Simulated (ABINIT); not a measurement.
# CaF2 (Fluorite): G0W0 in ABINIT against the bands in the screening

Aim: move the bands in the screening of a G0W0 run on CaF2 (Fluorite) over a wide range.

Program: ABINIT 10.8.3. Level of theory: LDA and many-body steps on it, plane waves. Results are calculated unless marked as measured.

## Step 1: Set-up

The structure is cubic, space group Fm-3m (No. 225). The conventional cell has a = 5.462 Å, b = 5.462 Å, c = 5.462 Å, α = 90.00°, β = 90.00°, γ = 90.00°. Nearest to Ca lie 8 F at 2.37 Å. F has 4 Ca at 2.37 Å nearest. Farther neighbours and most contacts between anions are not listed.

The cell and positions come from the Crystallography Open Database and are kept as given unless a step says otherwise.

## Step 2: Screening, 4×4×4 mesh, 20 bands, screening to 106.1 eV

This step: ABINIT 10.8.3; RPA screening on LDA, plane waves, norm-conserving pseudopotentials.

The RPA dielectric matrix is built and inverted for each q.

Contents of run.abi:

```
acell 3*1.0 Angstrom
rprim 
  0.000000000000 2.731000000000 2.731000000000
  2.731000000000 0.000000000000 2.731000000000
  2.731000000000 2.731000000000 -0.000000000000
ntypat 2
znucl 20 9
natom 3
typat 1 2 2
xred 
  0.000000000000 0.000000000000 0.000000000000
  0.250000000000 0.250000000000 0.250000000000
  0.750000000000 0.750000000000 0.750000000000
pp_dirpath "pseudos"
pseudos "Ca.upf, F.upf"
ecut 36
ngkpt 4 4 4
nshiftk 1
shiftk 0 0 0
kptopt 1
chksymbreak 0
istwfk *1
occopt 1
irdwfk 1
optdriver 3
nband 20
ecuteps 3.9
inclvkb 2
awtr 1
symchi 1
indata_prefix "in"
outdata_prefix "out"
tmpdata_prefix "tmp"
```

Run with:

```console
$ OMP_NUM_THREADS=1 mpirun -n 4 abinit run.abi > log
```

What it wrote:

```text
.Version 10.8.3 of ABINIT. v10.8.2 released Aug 2026.

 Symmetries : space group Fm -3 m (#225); Bravais cF (face-center cubic)
[... echo of the input left out ...]
== DATASET  1 ==================================================================
-   mpi_nproc: 4, omp_nthreads: 1 (-1 if OMP is not activated)

--- !DatasetInfo
iteration_state: {dtset: 1, }
dimensions: {natom: 3, nkpt: 8, mband: 20, nsppol: 1, nspinor: 1, nspden: 1, mpw: 2874, }
cutoff_energies: {ecut:  36.0, pawecutdg:  -1.0, }
electrons: {nelect:   2.40000000E+01, charge:   0.00000000E+00, occopt:   1.00000000E+00, tsmear:   1.00000000E-02, }

 SCREENING: Calculation of the susceptibility and dielectric matrices

 Based on a program developped by R.W. Godby, V. Olevano, G. Onida, and L. Reining.
 Incorporated in ABINIT by V. Olevano, G.-M. Rignanese, and M. Torrent.
.Using double precision arithmetic ; gwpc =  8

[... cell and pseudopotentials left out ...]
--------------------------------------------------------------------------------

 ==== K-mesh for the wavefunctions ====
 Number of points in the irreducible wedge :     8
[... list of points left out ...]
 Together with 48 symmetry operations and time-reversal symmetry
 yields    64 points in the full Brillouin Zone.

 ==== Q-mesh for the screening function ====
 Number of points in the irreducible wedge :     8
[... list of points left out ...]
 Together with 48 symmetry operations and time-reversal symmetry
 yields    64 points in the full Brillouin Zone.

 setmesh: FFT mesh size selected  =    25x   25x   25
          total number of points  =        15625

 vcoul_init : cutoff-mode = AUXILIARY_FUNCTION
 q-points for optical limit:   1
     1)      0.000010    0.000020    0.000030

- screening: taking advantage of time-reversal symmetry
- Maximum band index for partially occupied states nbvw = 12
- Remaining bands to be divided among processors   nbcw = 8
- Number of bands treated by each node ~2

 Number of electrons calculated from density =   24.0000; Expected =   24.0000
 average of density, n =  0.087301
 r_s =    1.3984
 omega_plasma =   28.5013 [eV]

 calculating chi0 at frequencies [eV] :
  1    0.000000E+00    0.000000E+00
  2    0.000000E+00    2.850135E+01

--------------------------------------------------------------------------------
  q-point number  1        q = ( 0.000000, 0.000000, 0.000000) [r.l.u.]
--------------------------------------------------------------------------------
[... chi0 elements left out ...]
 For q-point:  0.000010 0.000020 0.000030
  dielectric constant =   1.9974
  dielectric constant without local fields =   2.1161

  Average fulfillment of the sum rule on Im[epsilon] for q-point    1 :     12.64  [%]
[... wings left out ...]
  q-point number  2        q = ( 0.250000, 0.000000, 0.000000) [r.l.u.]
--------------------------------------------------------------------------------
[... chi0 elements left out ...]
  Average fulfillment of the sum rule on Im[epsilon] for q-point    2 :     27.06  [%]

 [... 6 further q-points ...]
```

The job ended after 3.4 s (4 MPI ranks of Arm Neoverse V1, shared host; peak memory 0.45 GiB; 13 s of CPU time).

This step gave:

| Item | Value |
| --- | --- |
| ε∞ with local fields, on this mesh, along the program's q direction | 1.997 |
| the same without local fields | 2.116 |
| plasma frequency | 28.50 eV |
| plane waves in the screening matrix | 113 |

Local fields lower ε∞ by 6 %. On a Γ-centred mesh this coarse the value itself is usually too large, while a short band sum pulls it down.

## Step 3: 20 bands

The self-energy is evaluated for the states that the input lists, and the levels follow from it, in one-shot runs by the linearised quasiparticle equation.

This step: G0W0 on LDA, plane waves, norm-conserving pseudopotentials.

run.abi: that of step 2 with these lines changed.

```diff
@@ -24,8 +24,17 @@
 irdwfk 1
-optdriver 3
-nband 20
+optdriver 4
+nband 28
+gwcalctyp 0
+ecutsigx 36
+symsigma 1
+nkptgw 2
+kptgw 
+  0.5000000000 0.5000000000 0.0000000000
+  0.0000000000 0.0000000000 0.0000000000
+bdgw 
+  10 14
+  10 15
 ecuteps 3.9
-inclvkb 2
-awtr 1
-symchi 1
+irdscr 1
+ppmodel 1
 indata_prefix "in"
```

What it wrote:

```text
.Version 10.8.3 of ABINIT. v10.8.2 released Aug 2026.

 Symmetries : space group Fm -3 m (#225); Bravais cF (face-center cubic)
[... echo of the input left out ...]
== DATASET  1 ==================================================================
-   mpi_nproc: 4, omp_nthreads: 1 (-1 if OMP is not activated)

--- !DatasetInfo
iteration_state: {dtset: 1, }
dimensions: {natom: 3, nkpt: 8, mband: 28, nsppol: 1, nspinor: 1, nspden: 1, mpw: 2874, }
cutoff_energies: {ecut:  36.0, pawecutdg:  -1.0, }
electrons: {nelect:   2.40000000E+01, charge:   0.00000000E+00, occopt:   1.00000000E+00, tsmear:   1.00000000E-02, }

 SIGMA: Calculation of the GW corrections

 Based on a program developped by R.W. Godby, V. Olevano, G. Onida, and L. Reining.
 Incorporated in ABINIT by V. Olevano, G.-M. Rignanese, and M. Torrent.
.Using double precision arithmetic ; gwpc =  8

[... cell and pseudopotentials left out ...]
--------------------------------------------------------------------------------

 ==== K-mesh for the wavefunctions ====
 Number of points in the irreducible wedge :     8
[... list of points left out ...]
 Together with 48 symmetry operations and time-reversal symmetry
 yields    64 points in the full Brillouin Zone.

 ==== Q-mesh for screening function ====
 Number of points in the irreducible wedge :     8
[... list of points left out ...]
 Together with 48 symmetry operations and time-reversal symmetry
 yields    64 points in the full Brillouin Zone.

 vcoul_init : cutoff-mode = AUXILIARY_FUNCTION
 q-points for optical limit:   1
     1)      0.000010    0.000020    0.000030
 setmesh: FFT mesh size selected  =    40x   40x   40
          total number of points  =        64000

 Number of electrons calculated from density =   24.0000; Expected =   24.0000
 average of density, n =  0.087301
 r_s =    1.3984
 omega_plasma =   28.5013 [eV]

 === KS Band Gaps ===
  >>>> For spin  1
   Minimum direct gap =   7.2058 [eV], located at k-point      :   0.0000  0.0000  0.0000
   Fundamental gap    =   6.9483 [eV], Top of valence bands at :   0.5000  0.5000  0.0000
                                       Bottom of conduction at :   0.0000  0.0000  0.0000
 SIGMA fundamental parameters:
 PLASMON POLE MODEL  1
 number of plane-waves for SigmaX                 2741
 number of plane-waves for SigmaC and W            113
 number of plane-waves for wavefunctions          2741
 number of bands                                    28
 number of independent spin polarizations            1
 number of spinorial components                      1
 number of k-points in IBZ                           8
 number of q-points in IBZ                           8
 number of symmetry operations                      48
 number of k-points in BZ                           64
 number of q-points in BZ                           64
 number of frequencies for dSigma/dE                 9
 frequency step for dSigma/dE [eV]                0.25
 number of omega for Sigma on real axis              0
 max omega for Sigma on real axis  [eV]           0.00
 zcut for avoiding poles [eV]                     0.10

 EPSILON^-1 parameters (SCR file):
 dimension of the eps^-1 matrix on file            113
 dimension of the eps^-1 matrix used               113
 number of plane-waves for wavefunctions          2741
 number of bands                                    20
 number of q-points in IBZ                           8
 number of frequencies                               2
 number of real frequencies                          1
 number of imag frequencies                          1

 matrix elements of self-energy operator (all in [eV])

 Perturbative Calculation

--- !SelfEnergy_ee
iteration_state: {dtset: 1, }
kpoint     : [   0.500,    0.500,    0.000, ]
spin       : 1
KS_gap     :    7.900
QP_gap     :   13.745
Delta_QP_KS:    5.845
data: !SigmaeeData |
     Band     E0 <VxcDFT>   SigX SigC(E0)      Z dSigC/dE  Sig(E)    E-E0       E
       10   0.379 -22.250 -29.925   4.858   0.799  -0.251 -24.501  -2.252  -1.873
       11   0.379 -22.250 -29.925   4.858   0.799  -0.251 -24.501  -2.252  -1.873
       12   0.748 -22.832 -30.578   4.907   0.800  -0.250 -25.103  -2.271  -1.523
       13   8.648 -13.450  -7.309  -2.061   0.876  -0.141  -9.875   3.574  12.222
       14  10.204 -15.967  -8.353  -2.309   0.873  -0.145 -11.335   4.632  14.836

--- !SelfEnergy_ee
iteration_state: {dtset: 1, }
kpoint     : [   0.000,    0.000,    0.000, ]
spin       : 1
KS_gap     :    7.206
QP_gap     :   11.991
Delta_QP_KS:    4.786
data: !SigmaeeData |
     Band     E0 <VxcDFT>   SigX SigC(E0)      Z dSigC/dE  Sig(E)    E-E0       E
       10   0.490 -22.410 -30.152   4.865   0.800  -0.250 -24.712  -2.302  -1.811
       11   0.490 -22.410 -30.152   4.865   0.800  -0.250 -24.712  -2.302  -1.811
       12   0.490 -22.410 -30.152   4.865   0.800  -0.250 -24.712  -2.302  -1.811
       13   7.696 -10.137  -5.238  -2.123   0.895  -0.117  -7.653   2.484  10.180
       14   9.815 -14.791  -7.132  -2.415   0.873  -0.146 -10.214   4.577  14.392
       15   9.815 -14.791  -7.132  -2.415   0.873  -0.146 -10.214   4.577  14.392

== END DATASET(S) ==============================================================
================================================================================

 -outvars: echo values of variables after computation  --------
           etotal      0.0000000000E+00
            nband          28
             nkpt           8
          spgroup         225
 [... the other variables as echoed above ...]

 Calculation completed.
```

It took 3.3 s on 4 MPI ranks; peak memory 0.55 GiB.

Numbers from this step:

```
G0W0 gap on the points computed              : 11.70 eV
starting gap on the mesh                     : 6.948 eV
k of the valence top                         : 0.5, 0.5, 0
k of the conduction bottom                   : 0, 0, 0
Z at the valence top                         : 0.8
Z at the conduction bottom                   : 0.895
least direct G0W0 gap on the computed points : 11.99 eV
```

The gap on the mesh goes from 6.95 eV to 11.70 eV, a correction of +4.75 eV.

## Step 4: Screening, 4×4×4 mesh, 28 bands, screening to 106.1 eV

This step: RPA screening on LDA, plane waves, norm-conserving pseudopotentials.

run.abi: that of step 3 with these lines changed.

```diff
@@ -24,17 +24,8 @@
 irdwfk 1
-optdriver 4
+optdriver 3
 nband 28
-gwcalctyp 0
-ecutsigx 36
-symsigma 1
-nkptgw 2
-kptgw 
-  0.5000000000 0.5000000000 0.0000000000
-  0.0000000000 0.0000000000 0.0000000000
-bdgw 
-  10 14
-  10 15
 ecuteps 3.9
-irdscr 1
-ppmodel 1
+inclvkb 2
+awtr 1
+symchi 1
 indata_prefix "in"
```

What it wrote:

```text
.Version 10.8.3 of ABINIT. v10.8.2 released Aug 2026.

 Symmetries : space group Fm -3 m (#225); Bravais cF (face-center cubic)
[... echo of the input left out ...]
== DATASET  1 ==================================================================
-   mpi_nproc: 4, omp_nthreads: 1 (-1 if OMP is not activated)

--- !DatasetInfo
iteration_state: {dtset: 1, }
dimensions: {natom: 3, nkpt: 8, mband: 28, nsppol: 1, nspinor: 1, nspden: 1, mpw: 2874, }
cutoff_energies: {ecut:  36.0, pawecutdg:  -1.0, }
electrons: {nelect:   2.40000000E+01, charge:   0.00000000E+00, occopt:   1.00000000E+00, tsmear:   1.00000000E-02, }

 SCREENING: Calculation of the susceptibility and dielectric matrices

 Based on a program developped by R.W. Godby, V. Olevano, G. Onida, and L. Reining.
 Incorporated in ABINIT by V. Olevano, G.-M. Rignanese, and M. Torrent.
.Using double precision arithmetic ; gwpc =  8

[... cell and pseudopotentials left out ...]
--------------------------------------------------------------------------------

 ==== K-mesh for the wavefunctions ====
 Number of points in the irreducible wedge :     8
[... list of points left out ...]
 Together with 48 symmetry operations and time-reversal symmetry
 yields    64 points in the full Brillouin Zone.

 ==== Q-mesh for the screening function ====
 Number of points in the irreducible wedge :     8
[... list of points left out ...]
 Together with 48 symmetry operations and time-reversal symmetry
 yields    64 points in the full Brillouin Zone.

 setmesh: FFT mesh size selected  =    25x   25x   25
          total number of points  =        15625

 vcoul_init : cutoff-mode = AUXILIARY_FUNCTION
 q-points for optical limit:   1
     1)      0.000010    0.000020    0.000030

- screening: taking advantage of time-reversal symmetry
- Maximum band index for partially occupied states nbvw = 12
- Remaining bands to be divided among processors   nbcw = 16
- Number of bands treated by each node ~4

 Number of electrons calculated from density =   24.0000; Expected =   24.0000
 average of density, n =  0.087301
 r_s =    1.3984
 omega_plasma =   28.5013 [eV]

 calculating chi0 at frequencies [eV] :
  1    0.000000E+00    0.000000E+00
  2    0.000000E+00    2.850135E+01

--------------------------------------------------------------------------------
  q-point number  1        q = ( 0.000000, 0.000000, 0.000000) [r.l.u.]
--------------------------------------------------------------------------------
[... chi0 elements left out ...]
 For q-point:  0.000010 0.000020 0.000030
  dielectric constant =   2.1841
  dielectric constant without local fields =   2.3339

  Average fulfillment of the sum rule on Im[epsilon] for q-point    1 :     21.43  [%]
[... wings left out ...]
  q-point number  2        q = ( 0.250000, 0.000000, 0.000000) [r.l.u.]
--------------------------------------------------------------------------------
[... chi0 elements left out ...]
  Average fulfillment of the sum rule on Im[epsilon] for q-point    2 :     40.00  [%]

 [... 6 further q-points ...]
```

It took 4.6 s on 4 MPI ranks; peak memory 0.46 GiB; 18 s of CPU time.

Numbers from this step:

```yaml
eps_infinity_with_local_fields_on_this_mesh_along_the_program_s_q_direction: 2.184
the_same_without_local_fields: 2.334
plasma_frequency: 28.50 eV
plane_waves_in_the_screening_matrix: 113
```

[end of part 1 of 2]

[Paths, hosts, dates, memory and timing lines, banners, echoed tables and standing remarks are left out of the program output.]

[Logs are printed without paths, hosts, clocks, repeated set-up lines and the standing remarks that a program may print on its own settings, such as how far it seeks lower states.]

[Runs of the session that timed out or met a known fault of the program may be left out.]

[Hosts, paths, dates, database ids (printed as entryN), source tags and the programs' standing remarks are cut or masked in the printed files.]

[G0W0 gaps are taken among the corrected bands and points alone; a level outside them can change the order at an edge.]

[Where the unnamed code stands beside ABINIT at settings called matched, ABINIT's density can come from a denser mesh and the files from another edition; pairs whose starting gaps differed by over 0.03 eV were left out, so agreement reads better than it is.]
